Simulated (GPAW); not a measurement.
## Cost against accuracy in the optics of AlN

Aim: to see which settings the spectrum of AlN depends on, and what each costs.

Program: GPAW 26.7.0. Level of theory: DFT, PBE, plane-wave PAW (GPAW data sets), scalar-relativistic, RPA, optical limit. Results are calculated unless marked as measured.

## (1) The structure

The structure is cubic, space group F-43m (No. 216). The conventional cell has a = 4.368 Å, b = 4.368 Å, c = 4.368 Å, α = 90.00°, β = 90.00°, γ = 90.00°. Nearest to Al lie 4 N at 1.89 Å. Nearest to N lie 4 Al at 1.89 Å. Farther neighbours and most contacts between anions are not listed.

As a file:

```xyz
2
Lattice="0.0000 2.1840 2.1840 2.1840 0.0000 2.1840 2.1840 2.1840 0.0000" Properties=species:S:1:pos:R:3 pbc="T T T"
Al    0.0000    0.0000    0.0000
N     1.0920    1.0920    1.0920
```

## (2) Bands for the response

At the fixed density, many empty bands are solved on the mesh of the response, since the spectrum sums over them.

This step: DFT, PBE, plane-wave PAW (GPAW data sets), scalar-relativistic, bands at fixed density (GPAW 26.7.0).

The input, nscf.py:

```python
from ase.dft.bandgap import bandgap
from gpaw import GPAW, FermiDirac

calc = GPAW('gs.gpw').fixed_density(kpts={'size': (16, 16, 16), 'gamma': True}, nbands=25, convergence={'bands': 19},
                                    occupations=FermiDirac(0.001), txt='nscf.txt')
print('gap (eV)', bandgap(calc, output=None)[0])
print('direct gap (eV)', bandgap(calc, direct=True, output=None)[0])
print('top band over the Fermi level (eV)', min(calc.get_eigenvalues(kpt=k)[18] for k in range(len(calc.get_ibz_k_points()))) - calc.get_fermi_level())
calc.write('full.gpw', mode='all')
```

The run is started by

```sh
$ OMP_NUM_THREADS=1 python nscf.py
```

Numbers of over 12 decimals in the logs are rounded to 6 here.

What it wrote:

```text
Diagonalizing LCAO Hamiltonian
Converting LCAO to pw mode
convergence criteria:
- Maximum integral of absolute [eigenst]ate change: 4e-08 eV^2 / valence electron
maximum number of iterations: 150

SCF iterations
|iter     |      energy | eigst |  dens |
|iter:   1||             | +3.22 |       |
|iter:   2||             | +1.48 |       |
|iter:   3||             | -0.99 |       |
|iter:   4||             | -2.74 |       |
|iter:   5||             | -4.73 |       |
|iter:   6||             | -6.27 |       |
|iter:   7||             | -7.48c|       |
SCF steps: 7
  __  _  _
 | _ |_)|_||  |
 |__||  | ||/\| - 26.7.0

Versions:
  Python: 3.12.14
  ASE:    3.29.0
  Numpy:  2.5.5
  Scipy:  1.18.1
  Libxc:  7.0.0

Input parameters:
  mode=PW(ecut=550.0),
  convergence={'bands': 19},
  gpts=array([18, 18, 18]),
  kpts=MonkhorstPack(size=(16, 16, 16), gamma=True),
  maxiter=150,
  nbands=25,
  occupations=Occupations(name='fermi-dirac', width=0.001, fixmagmom=False),
  parallel={},
  xc=XC(name='PBE')

--- standard output ---
gap (eV) 3.287599
direct gap (eV) 4.150306
top band over the Fermi level (eV) 35.416421
```

Elapsed: 37 s, on 1 thread of Arm Neoverse V1, shared host; peak memory 0.21 GiB.

Read-outs, printed or worked out from the files:

| Item | Value |
| --- | --- |
| gap on the k-mesh | 3.288 eV |
| direct gap on the mesh | 4.150 eV |

## (3) Dielectric function, RPA

Local fields let the induced charge screen the field inside the cell, which as a rule lowers ε, most along directions where the density is uneven.

This step: DFT, PBE, plane-wave PAW (GPAW data sets), scalar-relativistic, RPA, optical limit (GPAW 26.7.0).

The input, df.py:

```python
from gpaw.response.df import DielectricFunction

df = DielectricFunction('full.gpw', frequencies={'type': 'nonlinear', 'domega0': 0.03, 'omega2': 8},
                        ecut=70,
                        eta=0.12,
                        nbands=19,
                        txt='df.txt')
for direction in ['x']:
    df.get_dielectric_function(xc='RPA', direction=direction, filename=f'df_{direction}.csv')
```

The run is started by

```sh
$ OMP_NUM_THREADS=1 python df.py
```

What it wrote:

```text
Using integrator: PointIntegrator
NonLinearFrequencyDescriptor(from 0.000 to 60.499 eV, 489 points)
Nonperiodic BCs:  [False False False]
Using integrator: PointIntegrator
NonLinearFrequencyDescriptor(from 0.000 to 60.499 eV, 489 points)
Nonperiodic BCs:  [False False False]

Calculating chi0 body with:
    Ground state adapter containing:
    Number of spins: 1
    Number of kpoints: 4096
    Number of irreducible kpoints: 145
    Number of completely occupied states: 4
    Number of partially occupied states: 4

    Linear response parametrization:
    q_c: [0.0, 0.0, 0.0]
[...]
Calculating chi0 optical extensions with:
    Ground state adapter containing:
    Number of spins: 1
    Number of kpoints: 4096
    Number of irreducible kpoints: 145
    Number of completely occupied states: 4
    Number of partially occupied states: 4

    Linear response parametrization:
    Number of frequency points: 489
    Planewave cutoff: 70.0
    Number of bands: 19
    Number of planewaves: 27
    Broadening (eta): 0.12
Integrating chi0 head and wings.

Symmetries of q_c:
    Direct symmetries (Uq -> q): 24
    Indirect symmetries (TUq -> q): 24
In total 48 allowed symmetries.

145 groups of equivalent kpoints. 96.4599609375% reduction.

Integral kind: spectral function wings
```

Run time: 5.8 s. Hardware: 1 thread; peak memory 0.23 GiB.

This step gave:

| Item | Value |
| --- | --- |
| electronic dielectric constant ε∞, mean over x, y and z (by symmetry where fewer were run) | 4.362 |
| main peak of Im epsilon, first axis | 8.037 eV |

Values under the direct gap are tails of Lorentzian lines. Table of Im ε, E ∥ x by photon energy; read off at these points:

```
photon energy (eV)  Im ε, E ∥ x
             0.000            0
             0.250      0.00304
             0.500      0.00612
             0.750      0.00931
             1.000       0.0127
             1.250       0.0162
             1.500       0.0201
             1.750       0.0244
             2.000       0.0292
             2.250       0.0348
             2.500       0.0413
             2.750       0.0492
             3.000       0.0591
             3.250       0.0721
             3.500       0.0906
             3.750        0.121
             4.000        0.200
             4.250        0.358
             4.500        0.804
             4.750        0.873
             5.000         1.24
             5.250         2.22
             5.500         2.25
             5.750         3.39
             6.000         3.61
             6.250         4.32
             6.500         4.06
             6.750         5.50
             6.930         6.72
             7.000         6.56
             7.250         6.01
             7.500         6.97
             7.750         7.14
             8.000         7.28
             8.250         5.52
             8.500         4.42
             8.750         2.87
             9.000         2.46
             9.250         3.11
             9.500         4.16
             9.750         3.97
             9.957         4.59
            10.000         4.51
            10.250         3.51
            10.500         4.12
            10.750         3.70
            11.000         4.27
            11.177         4.62
            11.250         4.61
            11.500         4.23
            11.750         4.17
            12.000         3.69
            12.250         4.39
            12.500         4.27
            12.750         4.45
            13.000         4.92
            13.250         4.15
            13.500         3.38
            13.750         3.38
```

The most distinct maxima of the Im ε, E ∥ x lie at 8.03, 9.96, 11.18 and 13.00 eV, the highest at 8.03 eV. 

## (4) Scissors of 0.25 eV

The gap is opened by hand; the transitions move up and the static response falls.

Changes to df.py since step 3:

```diff
@@ -6,2 +6,3 @@
                         nbands=19,
+                        eshift=0.25,
                         txt='df.txt')
```

The run is started by

```sh
$ OMP_NUM_THREADS=1 python df.py
```

What it wrote:

```text
Using integrator: PointIntegrator
NonLinearFrequencyDescriptor(from 0.000 to 60.499 eV, 489 points)
Nonperiodic BCs:  [False False False]
Using integrator: PointIntegrator
NonLinearFrequencyDescriptor(from 0.000 to 60.499 eV, 489 points)
Nonperiodic BCs:  [False False False]

Calculating chi0 body with:
    Ground state adapter containing:
    Number of spins: 1
    Number of kpoints: 4096
    Number of irreducible kpoints: 145
    Number of completely occupied states: 4
    Number of partially occupied states: 4

    Linear response parametrization:
    q_c: [0.0, 0.0, 0.0]
[...]
Calculating chi0 optical extensions with:
    Ground state adapter containing:
    Number of spins: 1
    Number of kpoints: 4096
    Number of irreducible kpoints: 145
    Number of completely occupied states: 4
    Number of partially occupied states: 4

    Linear response parametrization:
    Number of frequency points: 489
    Planewave cutoff: 70.0
    Number of bands: 19
    Number of planewaves: 27
    Broadening (eta): 0.12
Integrating chi0 head and wings.

Symmetries of q_c:
    Direct symmetries (Uq -> q): 24
    Indirect symmetries (TUq -> q): 24
In total 48 allowed symmetries.

145 groups of equivalent kpoints. 96.4599609375% reduction.

Integral kind: spectral function wings
```

It took 5.8 s on 1 thread; peak memory 0.24 GiB.

Numbers from this step:

```
electronic dielectric constant ε∞, mean over x, y and z (by symmetry where fewer were run) : 4.270
main peak of Im epsilon, first axis                                                        : 8.286 eV
```

The runs together. Im ε against photon energy; read off at these points:

| photon energy (eV) | base run | scissors of 0.25 eV |
| --- | --- | --- |
| 0.000 | 0 | 0 |
| 0.250 | 0.00304 | 0.00274 |
| 0.500 | 0.00612 | 0.00552 |
| 0.750 | 0.00931 | 0.00838 |
| 1.000 | 0.0127 | 0.0114 |
| 1.250 | 0.0162 | 0.0145 |
| 1.500 | 0.0201 | 0.0180 |
| 1.750 | 0.0244 | 0.0217 |
| 2.000 | 0.0292 | 0.0259 |
| 2.250 | 0.0348 | 0.0306 |
| 2.500 | 0.0413 | 0.0360 |
| 2.750 | 0.0492 | 0.0425 |
| 3.000 | 0.0591 | 0.0503 |
| 3.250 | 0.0721 | 0.0601 |
| 3.500 | 0.0906 | 0.0731 |
| 3.750 | 0.121 | 0.0915 |
| 4.000 | 0.200 | 0.122 |
| 4.250 | 0.358 | 0.201 |
| 4.500 | 0.804 | 0.361 |
| 4.750 | 0.873 | 0.802 |
| 5.000 | 1.24 | 0.878 |
| 5.250 | 2.22 | 1.25 |
| 5.500 | 2.25 | 2.21 |
| 5.750 | 3.39 | 2.26 |
| 6.000 | 3.61 | 3.39 |
| 6.250 | 4.32 | 3.60 |
| 6.500 | 4.06 | 4.32 |
| 6.750 | 5.50 | 4.08 |
| 6.930 | 6.72 | 5.07 |
| 7.000 | 6.56 | 5.52 |
| 7.250 | 6.01 | 6.58 |
| 7.500 | 6.97 | 5.99 |
| 7.750 | 7.14 | 6.96 |
| 8.000 | 7.28 | 7.15 |
| 8.250 | 5.52 | 7.29 |
| 8.500 | 4.42 | 5.52 |
| 8.750 | 2.87 | 4.42 |
| 9.000 | 2.46 | 2.88 |
| 9.250 | 3.11 | 2.47 |
| 9.500 | 4.16 | 3.12 |
| 9.750 | 3.97 | 4.16 |
| 9.957 | 4.59 | 3.98 |
| 10.000 | 4.51 | 3.98 |
| 10.250 | 3.51 | 4.54 |
| 10.500 | 4.12 | 3.53 |
| 10.750 | 3.70 | 4.14 |
| 11.000 | 4.27 | 3.70 |
| 11.177 | 4.62 | 4.13 |
| 11.250 | 4.61 | 4.27 |
| 11.500 | 4.23 | 4.61 |
| 11.750 | 4.17 | 4.25 |
| 12.000 | 3.69 | 4.16 |
| 12.250 | 4.39 | 3.68 |
| 12.500 | 4.27 | 4.40 |
| 12.750 | 4.45 | 4.28 |
| 13.000 | 4.92 | 4.45 |
| 13.250 | 4.15 | 4.92 |
| 13.500 | 3.38 | 4.15 |
| 13.750 | 3.38 | 3.39 |

ε∞ goes from 4.36 to 4.27 and the main peak goes from 8.04 to 8.29 eV, at about the same cost with the bands' step included (this step alone took 5.8 s, against 5.8 s).

## (5) Scissors of 0.5 eV

Changes to df.py since step 4:

```diff
@@ -6,3 +6,3 @@
                         nbands=19,
-                        eshift=0.25,
+                        eshift=0.5,
                         txt='df.txt')
```

The run is started by

```sh
$ OMP_NUM_THREADS=1 python df.py
```

What it wrote:

```text
Using integrator: PointIntegrator
NonLinearFrequencyDescriptor(from 0.000 to 60.499 eV, 489 points)
Nonperiodic BCs:  [False False False]
Using integrator: PointIntegrator
NonLinearFrequencyDescriptor(from 0.000 to 60.499 eV, 489 points)
Nonperiodic BCs:  [False False False]

Calculating chi0 body with:
    Ground state adapter containing:
    Number of spins: 1
    Number of kpoints: 4096
    Number of irreducible kpoints: 145
    Number of completely occupied states: 4
    Number of partially occupied states: 4

    Linear response parametrization:
    q_c: [0.0, 0.0, 0.0]
[...]
Calculating chi0 optical extensions with:
    Ground state adapter containing:
    Number of spins: 1
    Number of kpoints: 4096
    Number of irreducible kpoints: 145
    Number of completely occupied states: 4
    Number of partially occupied states: 4

    Linear response parametrization:
    Number of frequency points: 489
    Planewave cutoff: 70.0
    Number of bands: 19
    Number of planewaves: 27
    Broadening (eta): 0.12
Integrating chi0 head and wings.

Symmetries of q_c:
    Direct symmetries (Uq -> q): 24
    Indirect symmetries (TUq -> q): 24
In total 48 allowed symmetries.

145 groups of equivalent kpoints. 96.4599609375% reduction.

Integral kind: spectral function wings
```

Elapsed: 5.8 s, on 1 thread; peak memory 0.24 GiB.

Read-outs, printed or worked out from the files:

* electronic dielectric constant ε∞, mean over x, y and z (by symmetry where fewer were run): 4.184
* main peak of Im epsilon, first axis: 8.535 eV

The Im ε has structure finer than the step of the table below, so its rows give means over 0.5 eV, whole bins alone (the curve runs from 0 to 14.0 eV). Peaks (eV: height): base run 8.03: 7.40, 9.96: 4.59, 11.18: 4.62, 13.00: 4.92; scissors of 0.5 eV 8.52: 7.38, 10.45: 4.58, 11.71: 4.66, 13.43: 4.92.

The runs together. Table of Im ε by photon energy; means over each step:

| photon energy (eV) | base run | scissors of 0.5 eV |
| --- | --- | --- |
| 0.5 | 0.00614 | 0.00500 |
| 1.0 | 0.0127 | 0.0103 |
| 1.5 | 0.0202 | 0.0162 |
| 2.0 | 0.0293 | 0.0232 |
| 2.5 | 0.0415 | 0.0319 |
| 3.0 | 0.0596 | 0.0438 |
| 3.5 | 0.0926 | 0.0616 |
| 4.0 | 0.220 | 0.0943 |
| 4.5 | 0.697 | 0.222 |
| 5.0 | 1.42 | 0.699 |
| 5.5 | 2.47 | 1.42 |
| 6.0 | 3.62 | 2.47 |
| 6.5 | 4.48 | 3.63 |
| 7.0 | 6.25 | 4.49 |
| 7.5 | 6.82 | 6.26 |
| 8.0 | 6.85 | 6.83 |
| 8.5 | 4.21 | 6.85 |
| 9.0 | 2.72 | 4.22 |
| 9.5 | 3.85 | 2.73 |
| 10.0 | 4.12 | 3.86 |
| 10.5 | 3.86 | 4.13 |
| 11.0 | 4.24 | 3.87 |
| 11.5 | 4.29 | 4.24 |
| 12.0 | 3.95 | 4.30 |
| 12.5 | 4.30 | 3.95 |
| 13.0 | 4.66 | 4.31 |
| 13.5 | 3.54 | 4.67 |

ε∞ goes from 4.36 to 4.18 and the main peak goes from 8.04 to 8.54 eV, at about the same cost with the bands' step included (this step alone took 5.8 s, against 5.8 s).

## (6) Scissors of 0.75 eV

Changes to df.py since step 5:

```diff
@@ -6,3 +6,3 @@
                         nbands=19,
-                        eshift=0.5,
+                        eshift=0.75,
                         txt='df.txt')
```

The run is started by

```sh
$ OMP_NUM_THREADS=1 python df.py
```

What it wrote:

```text
Using integrator: PointIntegrator
NonLinearFrequencyDescriptor(from 0.000 to 60.499 eV, 489 points)
Nonperiodic BCs:  [False False False]
Using integrator: PointIntegrator
NonLinearFrequencyDescriptor(from 0.000 to 60.499 eV, 489 points)
Nonperiodic BCs:  [False False False]

Calculating chi0 body with:
    Ground state adapter containing:
    Number of spins: 1
    Number of kpoints: 4096
    Number of irreducible kpoints: 145
    Number of completely occupied states: 4
    Number of partially occupied states: 4

    Linear response parametrization:
    q_c: [0.0, 0.0, 0.0]
[...]
Calculating chi0 optical extensions with:
    Ground state adapter containing:
    Number of spins: 1
    Number of kpoints: 4096
    Number of irreducible kpoints: 145
    Number of completely occupied states: 4
    Number of partially occupied states: 4

    Linear response parametrization:
    Number of frequency points: 489
    Planewave cutoff: 70.0
    Number of bands: 19
    Number of planewaves: 27
    Broadening (eta): 0.12
Integrating chi0 head and wings.

Symmetries of q_c:
    Direct symmetries (Uq -> q): 24
    Indirect symmetries (TUq -> q): 24
In total 48 allowed symmetries.

145 groups of equivalent kpoints. 96.4599609375% reduction.

Integral kind: spectral function wings
```

The job ended after 5.8 s (1 thread; peak memory 0.24 GiB).

This step gave:

- electronic dielectric constant ε∞, mean over x, y and z (by symmetry where fewer were run): 4.103
- main peak of Im epsilon, first axis: 8.785 eV

The runs together. Table of Im ε by photon energy; read off at these points:

```
photon energy (eV)  base run  scissors of 0.75 eV
             0.000         0                    0
             0.250   0.00304              0.00225
             0.500   0.00612              0.00454
             0.750   0.00931              0.00688
             1.000    0.0127              0.00931
             1.250    0.0162               0.0119
             1.500    0.0201               0.0146
             1.750    0.0244               0.0175
             2.000    0.0292               0.0207
             2.250    0.0348               0.0243
             2.500    0.0413               0.0283
             2.750    0.0492               0.0328
             3.000    0.0591               0.0381
             3.250    0.0721               0.0444
             3.500    0.0906               0.0521
             3.750     0.121               0.0619
             4.000     0.200               0.0747
             4.250     0.358               0.0931
             4.500     0.804                0.124
             4.750     0.873                0.202
             5.000      1.24                0.362
             5.250      2.22                0.804
             5.500      2.25                0.878
             5.750      3.39                 1.25
             6.000      3.61                 2.21
             6.250      4.32                 2.26
             6.500      4.06                 3.40
             6.750      5.50                 3.61
             6.930      6.72                 4.01
             7.000      6.56                 4.32
             7.250      6.01                 4.09
             7.500      6.97                 5.52
             7.750      7.14                 6.56
             8.000      7.28                 6.03
             8.250      5.52                 6.99
             8.500      4.42                 7.15
             8.750      2.87                 7.30
             9.000      2.46                 5.55
             9.250      3.11                 4.40
             9.500      4.16                 2.89
             9.750      3.97                 2.45
             9.957      4.59                 2.95
            10.000      4.51                 3.12
            10.250      3.51                 4.17
            10.500      4.12                 3.99
            10.750      3.70                 4.55
            11.000      4.27                 3.55
            11.177      4.62                 4.22
            11.250      4.61                 4.14
            11.500      4.23                 3.71
            11.750      4.17                 4.28
            12.000      3.69                 4.55
            12.250      4.39                 4.27
            12.500      4.27                 4.18
            12.750      4.45                 3.66
            13.000      4.92                 4.40
            13.250      4.15                 4.28
            13.500      3.38                 4.46
            13.686      3.37                 4.94
            13.750      3.38                 4.90
```

ε∞ goes from 4.36 to 4.10 and the main peak goes from 8.04 to 8.78 eV, at about the same cost with the bands' step included (this step alone took 5.8 s, against 5.8 s).

(Continued in part 2 of 2.)

[Machine, clock and banner lines and Python warnings are left out of the logs.]

[Logs are printed without paths, hosts, clocks, repeated set-up lines and the standing remarks that a program may print on its own settings, such as how far it seeks lower states.]

[Hosts, paths, dates, database ids (printed as entryN), source tags and the programs' standing remarks are cut or masked in the printed files.]
